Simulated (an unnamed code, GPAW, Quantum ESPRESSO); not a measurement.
# Bands by layer and vacuum level of monolayer T-MnBr2, part 3 of 7

How far below the vacuum do the levels of monolayer T-MnBr2 lie, and where along the normal do they sit?

unnamed code, Quantum ESPRESSO 7.5 and GPAW 26.7.0; DFT, LDA, plane-wave PAW, default files, scalar-relativistic (the session's first sound run).

So far, gap on the k-mesh (eV): step 2 (the crystal that the slab is cut from) 1.17.

### Step 4. Layer-resolved bands, DOS and potential (continued)

The DOS has structure finer than the step of the table below, so its rows give means over 1 eV, whole bins alone (the curve runs from -18.1 to 6.47 eV). Peaks (eV: height): total -15.4: 7.48, -4.4: 6.29, -3.2: 5.09, -2.1: 5.11; Br 4p -5.3: 3.30, -4.4: 3.68, -3.2: 4.09, -0.6: 1.99; Mn 3d -4.4: 2.49, -2.2: 3.32, 1.4: 4.57, 2.1: 2.98; Mn 4s -5.7: 0.319, 3.6: 0.449, 4.4: 0.930, 5.3: 0.763; Mn 4p* 5.4: 3.22, 5.9: 2.88, 6.3: 3.88.

* holds the states left over by the projection beside any projected weight of its own. Table of DOS by E, zero at the Fermi level; means over each step; values in states/eV/cell:

```
E (eV)    total    Br 4p    Mn 3d    Mn 4s   Mn 4p*    Br 4s
   -17  0.00256   1.4e-5        0   7.2e-4        0  0.00183
   -16     2.02   0.0163   0.0197    0.190  0.00136     1.79
   -15     1.97  0.00915   0.0453   0.0222  0.00123     1.89
   -14        0        0        0        0        0        0
   -13        0        0        0        0        0        0
   -12        0        0        0        0        0        0
   -11        0        0        0        0        0        0
   -10        0        0        0        0        0        0
    -9        0        0        0        0        0        0
    -8        0        0        0        0        0        0
    -7  0.00532  0.00372   6.0e-4   9.2e-4   3.0e-5   4.6e-5
    -6     1.33    0.973    0.117    0.191   0.0105   0.0404
    -5     3.19     2.46    0.517    0.118   0.0485   0.0451
    -4     3.86     2.83    0.930   0.0239   0.0535   0.0226
    -3     4.35     2.91     1.37   0.0178   0.0416   0.0176
    -2     2.26    0.743     1.49   0.0108   0.0141  0.00115
    -1     1.76    0.846    0.882   8.9e-4   0.0160   0.0187
     0    0.402    0.137    0.250  0.00167   0.0127  0.00138
     1     2.53    0.103     2.34   0.0115   0.0762  0.00205
     2     2.23    0.342     1.80  0.00447   0.0619   0.0236
     3    0.198   0.0339   0.0595   0.0626   0.0264   0.0153
     4     1.10    0.194  0.00403    0.502    0.348   0.0503
     5     2.60    0.183   0.0178    0.479     1.88   0.0396
```

Simulated valence spectra by photon energy, shown to 13 eV, since a deeper line would dwarf them at some energies; the 100 % can be that line's tail at the edge; this run's widths, added to any smearing of the DOS itself: Gaussian 0.6 eV, Lorentzian 0.05 eV plus 0.05 an eV of depth. Intensity against binding energy, zero at the Fermi level; values in % of the maximum within 13 eV:

| binding energy (eV) | 21.2 eV | 150 eV | 1486.7 eV | 5950 eV |
| --- | --- | --- | --- | --- |
| -1.0 | 0.772 | 0.680 | 0.825 | 0.843 |
| -0.5 | 1.21 | 1.13 | 1.25 | 1.22 |
| 0.0 | 5.89 | 6.01 | 5.75 | 5.12 |
| 0.5 | 35.9 | 39.6 | 34.6 | 29.7 |
| 1.0 | 34.9 | 41.4 | 33.5 | 28.3 |
| 1.5 | 13.4 | 16.7 | 12.8 | 10.6 |
| 2.0 | 44.3 | 65.3 | 40.9 | 30.4 |
| 2.5 | 72.4 | 98.0 | 67.6 | 52.7 |
| 3.0 | 91.9 | 62.9 | 90.4 | 85.9 |
| 3.5 | 98.1 | 45.0 | 98.4 | 98.8 |
| 4.0 | 81.6 | 43.1 | 81.6 | 81.0 |
| 4.5 | 76.9 | 50.5 | 76.5 | 74.0 |
| 5.0 | 67.4 | 29.4 | 69.7 | 72.5 |
| 5.5 | 56.7 | 19.2 | 60.8 | 66.2 |
| 6.0 | 29.1 | 10.1 | 31.9 | 35.4 |
| 6.5 | 10.3 | 3.93 | 11.3 | 12.5 |
| 7.0 | 3.45 | 1.50 | 3.92 | 4.46 |
| 7.5 | 1.80 | 0.870 | 2.18 | 2.61 |
| 8.0 | 1.19 | 0.624 | 1.57 | 2.01 |
| 8.5 | 0.861 | 0.490 | 1.27 | 1.75 |
| 9.0 | 0.660 | 0.408 | 1.12 | 1.66 |
| 9.5 | 0.524 | 0.358 | 1.06 | 1.68 |
| 10.0 | 0.428 | 0.327 | 1.06 | 1.79 |
| 10.5 | 0.357 | 0.314 | 1.11 | 2.00 |
| 11.0 | 0.303 | 0.315 | 1.23 | 2.32 |
| 11.5 | - | 0.334 | 1.43 | 2.81 |
| 12.0 | - | 0.375 | 1.75 | 3.56 |
| 12.5 | - | 0.452 | 2.28 | 4.74 |

Maxima picked by a test of local sharpness, so broad peaks and shoulders can be missing; peaks within 0.45 eV of a curve's cut are left out. Valence peaks, by row:

```csv
photon energy (eV),binding energy (eV),height (% of the maximum within 13 eV),main shell,its share (%)
21.2,3.35,100,Br 4p,88.87
21.2,0.75,44.77,Br 4p,67.9
150,15.5,12.78,Br 4s,85.52
150,4.4,52.19,Mn 3d,83.25
150,2.4,100,Mn 3d,94.66
150,0.75,51.34,Mn 3d,91.99
1487,15.5,77.72,Br 4s,97.86
1487,3.35,100,Br 4p,90.21
1487,0.75,43.03,Br 4p,71.72
5950,15.5,169.6,Br 4s,98.85
5950,5.2,73.79,Br 4p,89.32
5950,3.4,100,Br 4p,96.45
5950,0.75,36.66,Br 4p,89.82
```

From the Fermi level. Table of planar mean, electrostatic potential by z:

```
z (Å)  planar mean, electrostatic potential (eV)
  0.0                                       5.27
  0.5                                       5.27
  1.0                                       5.27
  1.5                                       5.27
  2.0                                       5.27
  2.5                                       5.27
  3.0                                       5.27
  3.5                                       5.27
  4.0                                       5.26
  4.5                                       5.26
  5.0                                       5.25
  5.5                                       5.18
  6.0                                       4.85
  6.5                                       3.27
  7.0                                      -4.38
  7.5                                      -10.4
  8.0                                      -6.63
  8.5                                      -5.39
  9.0                                      -8.34
  9.5                                      -5.47
 10.0                                      -6.52
 10.5                                      -10.4
 11.0                                      -4.56
 11.5                                       3.21
 12.0                                       4.84
 12.5                                       5.18
 13.0                                       5.25
 13.5                                       5.26
 14.0                                       5.26
 14.5                                       5.27
 15.0                                       5.27
 15.5                                       5.27
 16.0                                       5.27
 16.5                                       5.27
 17.0                                       5.27
 17.5                                       5.27
```

The intensity has structure finer than the step of the table below, so its rows give means over 0.5 eV, whole bins alone (the curve runs from -18.1 to 1.38 eV). Peaks (eV: height): Br K-beta valence -3.73: 100.0; Br K-beta valence, E along x -3.83: 97.8; Br K-beta valence, E along y -3.83: 97.8; Br K-beta valence, E along z -3.62: 105; Br L3-N1 -15.53: 99.9.

Shapes are the site's partial DOS without matrix elements, which overweights lines from ligand s bands. The intensity by emission energy less the core level's binding energy, zero at the Fermi level; means over each step; values in % of the unpolarised maximum:

```
emission energy less the core level's binding energy (eV)  Br K-beta valence  Br K-beta valence, E along x  Br K-beta valence, E along y  Br K-beta valence, E along z  Br L3-N1  Mn L-alpha
                                                    -17.5               1.66                          1.64                          1.64                          1.70      20.7       0.223
                                                    -17.0               1.82                          1.80                          1.80                          1.88      32.9       0.318
                                                    -16.5               2.01                          1.98                          1.98                          2.08      54.0       0.537
                                                    -16.0               2.21                          2.17                          2.17                          2.29      82.5        1.08
                                                    -15.5               2.39                          2.35                          2.35                          2.47      97.9        1.73
                                                    -15.0               2.56                          2.53                          2.53                          2.62      80.4        1.36
                                                    -14.5               2.73                          2.71                          2.71                          2.77      50.8       0.706
                                                    -14.0               2.94                          2.93                          2.93                          2.96      30.6       0.433
                                                    -13.5               3.21                          3.21                          3.21                          3.20      19.4       0.336
                                                    -13.0               3.54                          3.55                          3.55                          3.51      13.2       0.303
                                                    -12.5               3.94                          3.96                          3.96                          3.89      9.49       0.298
                                                    -12.0               4.43                          4.47                          4.47                          4.36      7.13       0.309
                                                    -11.5               5.04                          5.09                          5.09                          4.94      5.55       0.332
                                                    -11.0               5.79                          5.85                          5.85                          5.66      4.45       0.366
                                                    -10.5               6.73                          6.81                          6.81                          6.55      3.65       0.413
                                                    -10.0               7.92                          8.04                          8.04                          7.68      3.07       0.474
                                                     -9.5               9.48                          9.64                          9.64                          9.15      2.63       0.556
                                                     -9.0               11.5                          11.8                          11.8                          11.1      2.30       0.668
                                                     -8.5               14.4                          14.7                          14.7                          13.7      2.06       0.824
                                                     -8.0               18.3                          18.8                          18.8                          17.4      1.90        1.06
                                                     -7.5               24.0                          24.8                          24.8                          22.6      1.85        1.44
                                                     -7.0               32.3                          33.3                          33.3                          30.2      1.97        2.19
                                                     -6.5               43.7                          45.1                          45.1                          41.0      2.41        4.17
                                                     -6.0               57.9                          59.5                          59.5                          54.8      3.25        8.33
                                                     -5.5               72.6                          74.1                          74.1                          69.8      3.85        14.7
                                                     -5.0               85.0                          85.9                          85.9                          83.4      3.54        25.0
                                                     -4.5               93.9                          93.7                          93.7                          94.5      2.89        44.5
                                                     -4.0               99.0                          97.4                          97.4                           102      2.47        39.1
                                                     -3.5               98.7                          95.9                          95.9                           104      2.18        40.6
                                                     -3.0               91.3                          88.1                          88.1                          97.9      1.88        60.0
                                                     -2.5               78.5                          75.9                          75.9                          83.6      1.50        93.9
                                                     -2.0               64.4                          63.0                          63.0                          67.2      1.20        66.9
                                                     -1.5               52.6                          52.0                          52.0                          54.0      1.18        25.1
                                                     -1.0               43.9                          43.6                          43.6                          44.6      1.39        41.5
                                                     -0.5               36.1                          36.0                          36.0                          36.3      1.25        37.9
                                                      0.0               28.1                          28.1                          28.1                          28.1     0.843        9.66
                                                      0.5               21.1                          21.2                          21.2                          21.1     0.610        3.46
                                                      1.0               16.1                          16.0                          16.0                          16.1     0.499        2.03
```

Shapes are the site's partial DOS without matrix elements, which overweights lines from ligand s bands. Emission peaks, by row:

| line | energy (eV) | height (%) |
| --- | --- | --- |
| Br K-beta valence | -3.75 | 100 |
| Br K-beta valence, E along x | -3.85 | 97.82 |
| Br K-beta valence, E along y | -3.85 | 97.82 |
| Br K-beta valence, E along z | -3.6 | 105 |
| Br L3-N1 | -15.5 | 100 |
| Mn L-alpha | -4.4 | 48.95 |
| Mn L-alpha | -2.35 | 100 |
| Mn L-alpha | -0.75 | 51.91 |

The broadened DOS, unweighted empty DOS by E, zero at the Fermi level; read off at these points:

E (eV), broadened DOS, unweighted empty DOS (states/eV/cell) and a bar:
```
    -0.93       0.00 
    -0.72       0.00 
    -0.42       0.00 
    -0.23       0.02 
    -0.03       0.09 #
     0.28       0.50 #####
     0.47       1.00 ##########
     0.68       1.55 ################
     0.97       2.31 ########################
     1.18       2.76 ############################
     1.27       2.86 #############################
     1.38       2.81 #############################
     1.68       2.21 #######################
     1.88       2.26 #######################
     2.08       2.54 ##########################
     2.38       1.92 ####################
     2.58       1.04 ###########
     2.88       0.26 ###
     3.08       0.18 ##
     3.27       0.29 ###
     3.58       0.56 ######
     3.77       0.74 ########
     3.98       0.98 ##########
     4.28       1.47 ###############
     4.47       1.75 ##################
     4.67       2.00 #####################
     4.97       2.48 ##########################
     5.17       2.82 #############################
     5.28       2.91 ##############################
     5.38       2.90 ##############################
     5.67       2.65 ###########################
     5.88       2.71 ############################
```

Recipe: projected DOS times atomic cross section and asymmetry factor (unpolarised light, 45° from the beam), occupied states only, Fermi edge at 300 K, a Lorentzian width of 0.05 eV growing by 0.05 eV per eV of binding energy, and a resolution of 0.6 eV. Each atom is damped by exp[−depth/(λ cos θ)], θ = 0° from the normal, λ from the universal curve. Curves are cut 10 eV under the photon energy, above any shell that the free atom's threshold puts out of reach, or at the lower edge of the window: 11.2 eV at 21.2 eV, 18.1 eV at 150 eV, 18.1 eV at 1486.7 eV and 18.1 eV at 5950 eV. A star in tables and legends marks shells that hold the states left over by the projection (0.8 % of the filled ones), a stand-in for orbitals that the files don't project on. Matrix elements of the solid and inelastic losses aren't modelled, nor non-dipole terms, which matter above 3 keV.

How the area divides among the shells (%):

```
shell  21.2 eV  150 eV  1486.7 eV  5950 eV
Br 4s      0.0     7.0       28.2     48.1
Br 4p     80.9    13.3       59.8     49.3
Mn 3d     19.0    79.4       10.9      1.2
```

Regions along c: top from 10.1 to 14.5 Å, middle from 8.4 to 9.6 Å.

States with weight above 0.08 nearest the zero at K of the zone, within the window kept, -6.4 to 5.0 eV (levels that the program groups as degenerate share a row):

| E (eV) | weight, total | weight, top | weight, middle | spin |
| --- | --- | --- | --- | --- |
| -4.34 | 1.00 | 0.38 | 0.04 | up |
| -4.22 | 2.00 | 0.39 | 0.88 | up |
| -4.05 | 1.00 | 0.38 | 0.04 | down |
| -3.37 | 2.00 | 0.56 | 0.44 | down |
| -2.57 | 1.00 | 0.02 | 0.81 | up |
| -2.25 | 2.00 | 0.11 | 1.61 | up |
| -0.89 | 2.00 | 0.30 | 1.13 | up |
| 1.14 | 1.00 | 0.03 | 0.77 | down |
| 1.32 | 2.00 | 0.07 | 1.68 | down |
| 2.15 | 2.00 | 0.14 | 1.46 | down |

States with weight above 0.08 nearest the zero at Γ of the zone, within the window kept, -6.4 to 5.0 eV (levels that the program groups as degenerate share a row):

```
E (eV)  weight, total  weight, top  weight, middle  spin
 -2.88           1.00         0.30            0.12  down
 -2.82           2.00         0.03            1.69    up
 -2.46           1.00         0.08            0.61    up
 -2.16           2.00         0.75            0.09    up
 -1.95           2.00         0.75            0.09  down
 -0.35           2.00         0.49            0.85    up
  0.81           2.00         0.05            1.59  down
  0.97           1.00         0.09            0.58  down
  2.21           2.00         0.26            1.35  down
  2.79           1.00         0.31            0.18    up
```

States with weight above 0.08 nearest the zero at M of the zone, within the window kept, -6.4 to 5.0 eV (levels that the program groups as degenerate share a row):

```csv
E (eV),"weight, total","weight, top","weight, middle",spin
-2.88,1.00,0.06,0.70,up
-2.50,1.00,0.00,0.94,up
-2.31,1.00,0.02,0.87,up
-0.58,1.00,0.13,0.57,up
-0.51,1.00,0.22,0.46,up
0.35,1.00,0.08,0.64,down
1.40,1.00,0.01,0.93,down
1.50,1.00,0.01,0.85,down
2.29,1.00,0.10,0.68,down
2.48,1.00,0.06,0.74,down
```

The largest force component on a free atom is 0.069 eV/Å. The relaxation held a dispersion term that this run leaves out, so the two needn't agree; the term doesn't enter the levels. At the Fermi level the DOS is 0.00 states/eV a cell, a small value.

The run (unnamed code, SCF, states at listed k-points, fields at the nuclei and DOS, LDA, spin-polarised, MnBr2, 3 atoms, k-mesh 12×12×1, cutoff 420 eV) took 11 s on 8 threads of Arm Neoverse N1, shared host.

(Part 3 of 7 ends here.)

[Logs are printed without paths, hosts, clocks, repeated set-up lines and the standing remarks that a program may print on its own settings, such as how far it seeks lower states.]

[Hosts, paths, dates, database ids (printed as entryN), source tags and the programs' standing remarks are cut or masked in the printed files.]

[Maps of the electrostatic potential energy from the unnamed code leave out the sawtooth potential of an applied field or a dipole correction, so their vacuum need not be flat; work functions include it.]
